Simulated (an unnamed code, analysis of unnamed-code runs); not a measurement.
# A hop of F in TlF3 (Pnma), charge +1, part 2 of 2

How high is the barrier when F changes place in TlF3 (Pnma)? The case: V_F hop (2.6 Å), charge +1, in a cell of 64 host atoms with 1 F taken out.

unnamed code; plane-wave PAW DFT, PBEsol; nudged elastic band between two relaxed defect structures at fixed charge in a uniform background.

So far, barrier forward (eV): step 4 (nudged elastic band, charge +1, PBEsol) 0.194; step 6 (barrier from single points, PBEsol, denser k-mesh) 0.215; step 8 (barrier from single points, r2SCAN) 0.210.

### 9. Single point at the top of the path, PBEsol

A single point at the top of the band gives the levels near the gap and the populations there.

This step: plane-wave PAW DFT, PBEsol; single point of a defect supercell on a structure of the PBEsol path.

The input, qp1.top.probe/input.yaml:

```yaml
crystal:
  lattice:
    - [-5.86865202, 7.07798335, 4.89000727]
    - [5.86865202, -7.07798335, 4.89000727]
    - [5.86865202, 7.07798335, -4.89000727]
  atoms:
    - { symbol: Tl, position: [0.36675786, 0.30191561, 0.70801303] }
    - { symbol: Tl, position: [0.36070438, 0.79942319, 0.1889245] }
[... 10 atom lines left out ...]
    - { symbol: Tl, position: [0.13288878, 0.19969989, 0.28943252] }
[... 3 atom lines left out ...]
    - { symbol: F, position: [0.38146936, 0.24742492, 0.28587831] }
[... 3 atom lines left out ...]
    - { symbol: F, position: [0.24996368, 0.2503372, 0.49845823] }
[... 3 atom lines left out ...]
    - { symbol: F, position: [0.13413112, 0.41971845, 0.39956853] }
[... 9 atom lines left out ...]
    - { symbol: F, position: [0.93064429, 0.07566362, 0.38319715] }
[... 2 atom lines left out ...]
    - { symbol: F, position: [0.43718688, 0.55358337, 0.8565002] }
[... 3 atom lines left out ...]
    - { symbol: F, position: [0.06330354, 0.94828452, 0.14169688] }
[... 3 atom lines left out ...]
    - { symbol: F, position: [0.05988122, 0.9235661, 0.60065707] }
    - { symbol: F, position: [0.56949174, 0.42643829, 0.61452165] }
[... 5 atom lines left out ...]
    - { symbol: F, position: [0.36566726, 0.08196072, 0.59797754] }
[... 6 atom lines left out ...]
    - { symbol: F, position: [0.11896929, 0.25453198, 0.71155969] }
[... 2 atom lines left out ...]
    - { symbol: F, position: [0.60464763, 0.7413395, 0.69447398] }
total_charge: 1
basis:
  ecutwfc: 420
  xc_grid: 2
hamiltonian:
  xc: pbesol
kpoints:
  mp_grid: { grid: [1, 1, 1] }
scf:
  occupations: { method: fixed }
  max_iter: 80
output:
  forces: true
  eigenvalues: true
  eigenstates: { localisation: true }
  populations: true
  write_density: true
  write_potential: true
  volumetric_format: npy
  elf: true
checkpoint:
  write: "../qp1.top.probe.run"
  compress: false
  write_wavefunctions: false
  write_every: 100000
```

On the command line:

```
> dft run input.yaml --threads 8 --pin off --max-ram 14131MiB --backend cpu --events-out ev --progress --plain --runs-dir out
```

Run time: 6.9 s. Hardware: 8 threads of Arm Neoverse V2, shared host; peak memory 1.1 GiB.

Read from the output:

| Quantity | Value |
| --- | --- |
| free energy | -218337.9169 eV |

States next to the filling edge at the first k-point, on the run's own zero (eigenstates.tsv). The participation number counts the atoms that a state is spread over, of 63; bands count from 0.

```csv
spin,band,energy (eV),occupation,participation,largest share on,share
both,262,4.056,2.00,18.0,F47,0.11
both,263,4.072,2.00,27.6,F33,0.06
both,264,4.088,2.00,24.8,F60,0.09
both,265,4.125,2.00,23.1,F48,0.08
both,266,4.176,2.00,15.7,F37,0.11
both,267,4.346,2.00,4.7,F21,0.30
both,268,5.548,0.00,54.4,Tl11,0.03
both,269,8.225,0.00,27.9,Tl10,0.10
both,270,8.233,0.00,42.8,Tl6,0.06
both,271,8.271,0.00,44.1,Tl3,0.05
both,272,8.307,0.00,42.3,Tl11,0.06
```

Under PBEsol at the zone centre alone, the highest filled state is spread over 5 of 63 atoms, and the lowest empty one, 1.20 eV above it, is spread over 54 of 63 atoms.

Löwdin populations of the atoms near the centre, and their excess over far atoms of the same element, which can also hold differences between inequivalent host sites (the log counts sites from 0):

```
atom  distance from the centre (Å)  electrons  excess
 F21                          0.03      7.418   0.026
 Tl1                          2.11     11.677  -0.021
Tl13                          2.16     11.676  -0.022
 F35                          2.61      7.398   0.007
 F47                          2.62      7.398   0.007
 F60                          2.66      7.393   0.001
 F17                          2.72      7.393   0.001
 F53                          3.00      7.385  -0.007
```

Electrostatic potential energy in the ac plane at fractional y = 0.249, through the centre, with atoms of Tl and F within 0.45 Å of it. With pseudopotentials it is smooth inside the atoms' cores, unlike the true potential.

Ten even steps from '_' (-38 eV) to '@' (12 eV), each cell a mean:
```
%%**====**%%@@@@%%%%%%%%@@@@@@@@@@@@@@@@@@@@@@@@@@@@@@@@@@
##--....==##%%**::::**@@@@@@@@@@@@@@%%****##%%@@@@@@@@@@@@
##--__..==##%%--____==@@@@@@@@@@@@##--....--**%%@@@@@@@@%%
%%**==++##%%@@**::--##@@@@@@@@@@%%++________==%%##====##@@
@@%%%%%%%%@@@@@@%%%%%%%%@@@@@@@@%%==________++%%--____--@@
@@@@**--++%%@@%%**==--++##@@@@@@%%##--..::==##%%++....**@@
@@%%::____**%%**::____..**%%@@@@@@%%%%####%%@@@@@@####%%@@
@@%%--..::%%%%++..______++%%@@@@@@@@@@%%****%%@@%%######%%
%%@@%%##%%@@%%**--__..--##@@@@@@@@@@@@--__..**%%##==::--**
%%@@@@@@@@@@@@%%##****%%@@@@@@@@@@@@%%::__..**%%++..__..==
%%@@@@@@@@@@##==++%%@@@@@@@@@@@@@@@@@@##++##@@%%**::..--**
@@@@@@@@@@%%..__..##@@@@@@@@@@@@%%%%%%@@@@@@@@@@%%****##%%
@@@@@@@@@@%%::__--%%@@@@@@@@@@##**==++##%%@@@@@@@@@@%%@@@@
@@@@@@@@%%%%##**%%@@@@@@@@@@%%++::..::**%%%%==::++@@@@@@@@
@@@@%%**====**%%@@@@@@@@@@@@%%++..__::**%%++____::%%@@@@@@
@@%%**::____..**%%@@##++##@@%%##++==**%%@@##::..++@@@@@@@@
@@%%++________++%%**..__::%%@@%%%%%%%%@@@@@@%%##%%@@@@@@@@
@@%%**::____--##%%**..__--%%@@@@%%++++%%@@%%##**++**%%@@@@
@@@@%%##++**##%%@@@@##**%%@@@@@@==____==%%##--____::**%%@@
@@@@@@@@%%####%%@@@@%%####%%%%%%==____++%%++________==%%@@
@@@@@@@@**..__==%%%%**--::==##%%%%**##@@%%++______..++%%@@
@@@@@@@@==____--%%##--____::**%%@@@@@@@@@@##==::--++%%@@@@
@@@@@@@@##====%%@@##==....==##@@@@@@@@@@@@@@%%%%%%%%@@@@@@
@@%%%%%%%%@@@@@@@@%%##****##%%@@@@@@@@@@@@@@@@@@@@@@@@@@@@
```
Columns run along a (10.4 Å; values clipped at the 3rd and 97th percentile), rows up along c (10.4 Å). Atoms in or near the plane, at fractional coordinates: Tl at (0.37, 0.71), Tl at (0.84, 0.18), Tl at (0.13, 0.29), Tl at (0.66, 0.82), F at (0.38, 0.29), F at (0.89, 0.80), F at (0.25, 0.50), F at (0.30, 0.89), F at (0.79, 0.38), F at (0.20, 0.11), F at (0.71, 0.62), F at (0.12, 0.71), F at (0.61, 0.20).

Valence density in the ac plane at fractional y = 0.249, through the centre, with atoms of Tl and F within 0.45 Å of it. It is the smooth field of the valence electrons, not physical close to the nuclei.

Ten steps, logarithmic in the rise over the least value, from '_' (0 e/Å³) to '@' (11 e/Å³), each cell a mean:
```
..--====--::..::--==--::....__....____........____________
--++****==----++%%%%++::______......::----::..__________..
--++****==----##@@@@**::________..::++****++--....::::::..
::--====--::--++####==..______..::==##%%%%##==::==**##++::
..::------::..::----::..______..::==##%%%%**==--##@@@@##--
..::++##**==::::--==++==::..__....--++****==::--**%%%%++::
..==%%@@@@++::--++####**--..______..::----::....--====--..
::==##%%##==::==**####**==::________::==++++--..::------::
::::======::..--++****++--..________--##@@%%++----==++++--
::......__..::----==--::..________..==##@@%%++--==******==
..________::++****--..____________..::++**++--::--++**++--
________..==%%@@%%++..__________..::::::::......::------..
________..==%%@@##==..______..::--====::....::----::....__
______..::--==++==::________..==++**++--::==**##**--..____
__..::--==++==::......::....::==++**++----**@@@@%%==..____
__..--++####**--::--++**++--::--====--::::++##%%**--______
__::==**%%%%**==--++%%@@%%==::..::----::..::====--..______
__..--++****++--::++%%@@##==....--****==::::--====--::..__
......--====--::..--++++==::..--**@@@@**----++####++--::..
______..--==++--::..::----::::--**@@@@**--==##%%%%##==::..
______::++%%%%**--::--++++==--::==++++--::==**%%##**==....
______--**@@@@##----++****++--............::==++++==::..__
______::==##**==::::==****==::..__________..::::::........
......::::--::....::------::..____________......__________
```
Columns run along a (10.4 Å), rows up along c (10.4 Å). Atoms in or near the plane, at fractional coordinates: Tl at (0.37, 0.71), Tl at (0.84, 0.18), Tl at (0.13, 0.29), Tl at (0.66, 0.82), F at (0.38, 0.29), F at (0.89, 0.80), F at (0.25, 0.50), F at (0.30, 0.89), F at (0.79, 0.38), F at (0.20, 0.11), F at (0.71, 0.62), F at (0.12, 0.71), F at (0.61, 0.20).

ELF in the ac plane at fractional y = 0.249, through the centre, with atoms of Tl and F within 0.45 Å of it. It is the smooth field of the valence electrons, not physical close to the nuclei.

Ten even steps from '_' (0.01) to '@' (0.79), each cell a mean:
```
..------::..__--****--..____..::..________________________
::==------..--%%@@@@@@==____......__..::::::..____________
::==------..++@@##%%@@++__________::--::::--::..::++++--..
..------::..==%%@@@@##--________..--::____::--::##@@@@%%--
__..::----..__--==--::..______....--::____::::==@@####@@++
__==%%@@@@**....::------..______..::--------..==@@@@@@@@--
..##@@##%%@@::::--::..--::..______....::::::....==****--__
..##@@@@@@##..----____::::..________--**%%%%++......::::..
..--##%%##::__::--::::--..________..##@@%%%%%%--::----==--
..__....____::::::::::..__________::%%@@%%%%%%::----::--==
..______..**@@@@%%++..______________==%%@@%%==..--==------
________--@@@@##@@@@--__________......::::..____..::--::..
________::%%@@%%@@%%--________::------::__..==++==....____
________..--++####--________..--------::::**@@@@@@**..____
____..::----::....__::==--....--==----::--@@%%##@@%%::____
__..::--....----..==@@@@@@==..::----::..::%%@@@@@@**..____
__..--::____----::%%@@##@@##..__..::::..__--++++--..______
__..::--::----::::%%@@%%@@**....**%%%%**::..::::::::..____
____..::::::::....==##%%**::__==@@%%%%@@==::--::::----....
______..--**##++..__..::::....++@@%%%%@@----::____::--....
______==@@@@%%@@++..::------::::##@@%%++..----__..::::..__
______**@@%%##@@++::----::==--....--::..__::------::..____
..____--%%@@@@##::..--------::______________........__..::
__......::----..__..::----::..________________________....
```
Columns run along a (10.4 Å), rows up along c (10.4 Å). Atoms in or near the plane, at fractional coordinates: Tl at (0.37, 0.71), Tl at (0.84, 0.18), Tl at (0.13, 0.29), Tl at (0.66, 0.82), F at (0.38, 0.29), F at (0.89, 0.80), F at (0.25, 0.50), F at (0.30, 0.89), F at (0.79, 0.38), F at (0.20, 0.11), F at (0.71, 0.62), F at (0.12, 0.71), F at (0.61, 0.20).

The distance between the highest filled and the lowest empty level goes from 1.33 eV at the start to 1.20 eV at the top.

### 10. Results

```
barrier forward                                   : 0.19 eV
barrier backward                                  : 0.19 eV
end less start                                    : 0.00 eV
hop length                                        : 2.34 Å
band iterations, as the log counts them           : 6
barrier from single points, PBEsol, denser k-mesh : 0.21 eV
barrier from single points, r2SCAN                : 0.21 eV
```

What this shows: The top of the band lies 0.19 eV above the start and 0.19 eV above the end, which are alike in energy and neighbours. On the mesh of more k-points the top lies 0.21 eV above the start and 0.21 eV above the end, so the band's own sampling is not converged. At the top F21 stands 2.13 Å from its nearest Tl, 0.08 Å closer than at the start. Across functionals on this path (PBEsol 0.194 and r2SCAN 0.210 eV) the forward values spread by 0.016 eV. No image-charge correction is applied; it largely cancels along a path if the charge stays localised alike. Limits: sampling at the zone centre alone can move energies of charged and open-shell states by tenths of an eV or more in cells of this size; spin–orbit coupling, which can matter with heavy atoms, is left out.

[Logs are printed without paths, hosts, clocks, repeated set-up lines and the standing remarks that a program may print on its own settings, such as how far it seeks lower states.]

[Hosts, paths, dates, database ids (printed as entryN), source tags and the programs' standing remarks are cut or masked in the printed files.]
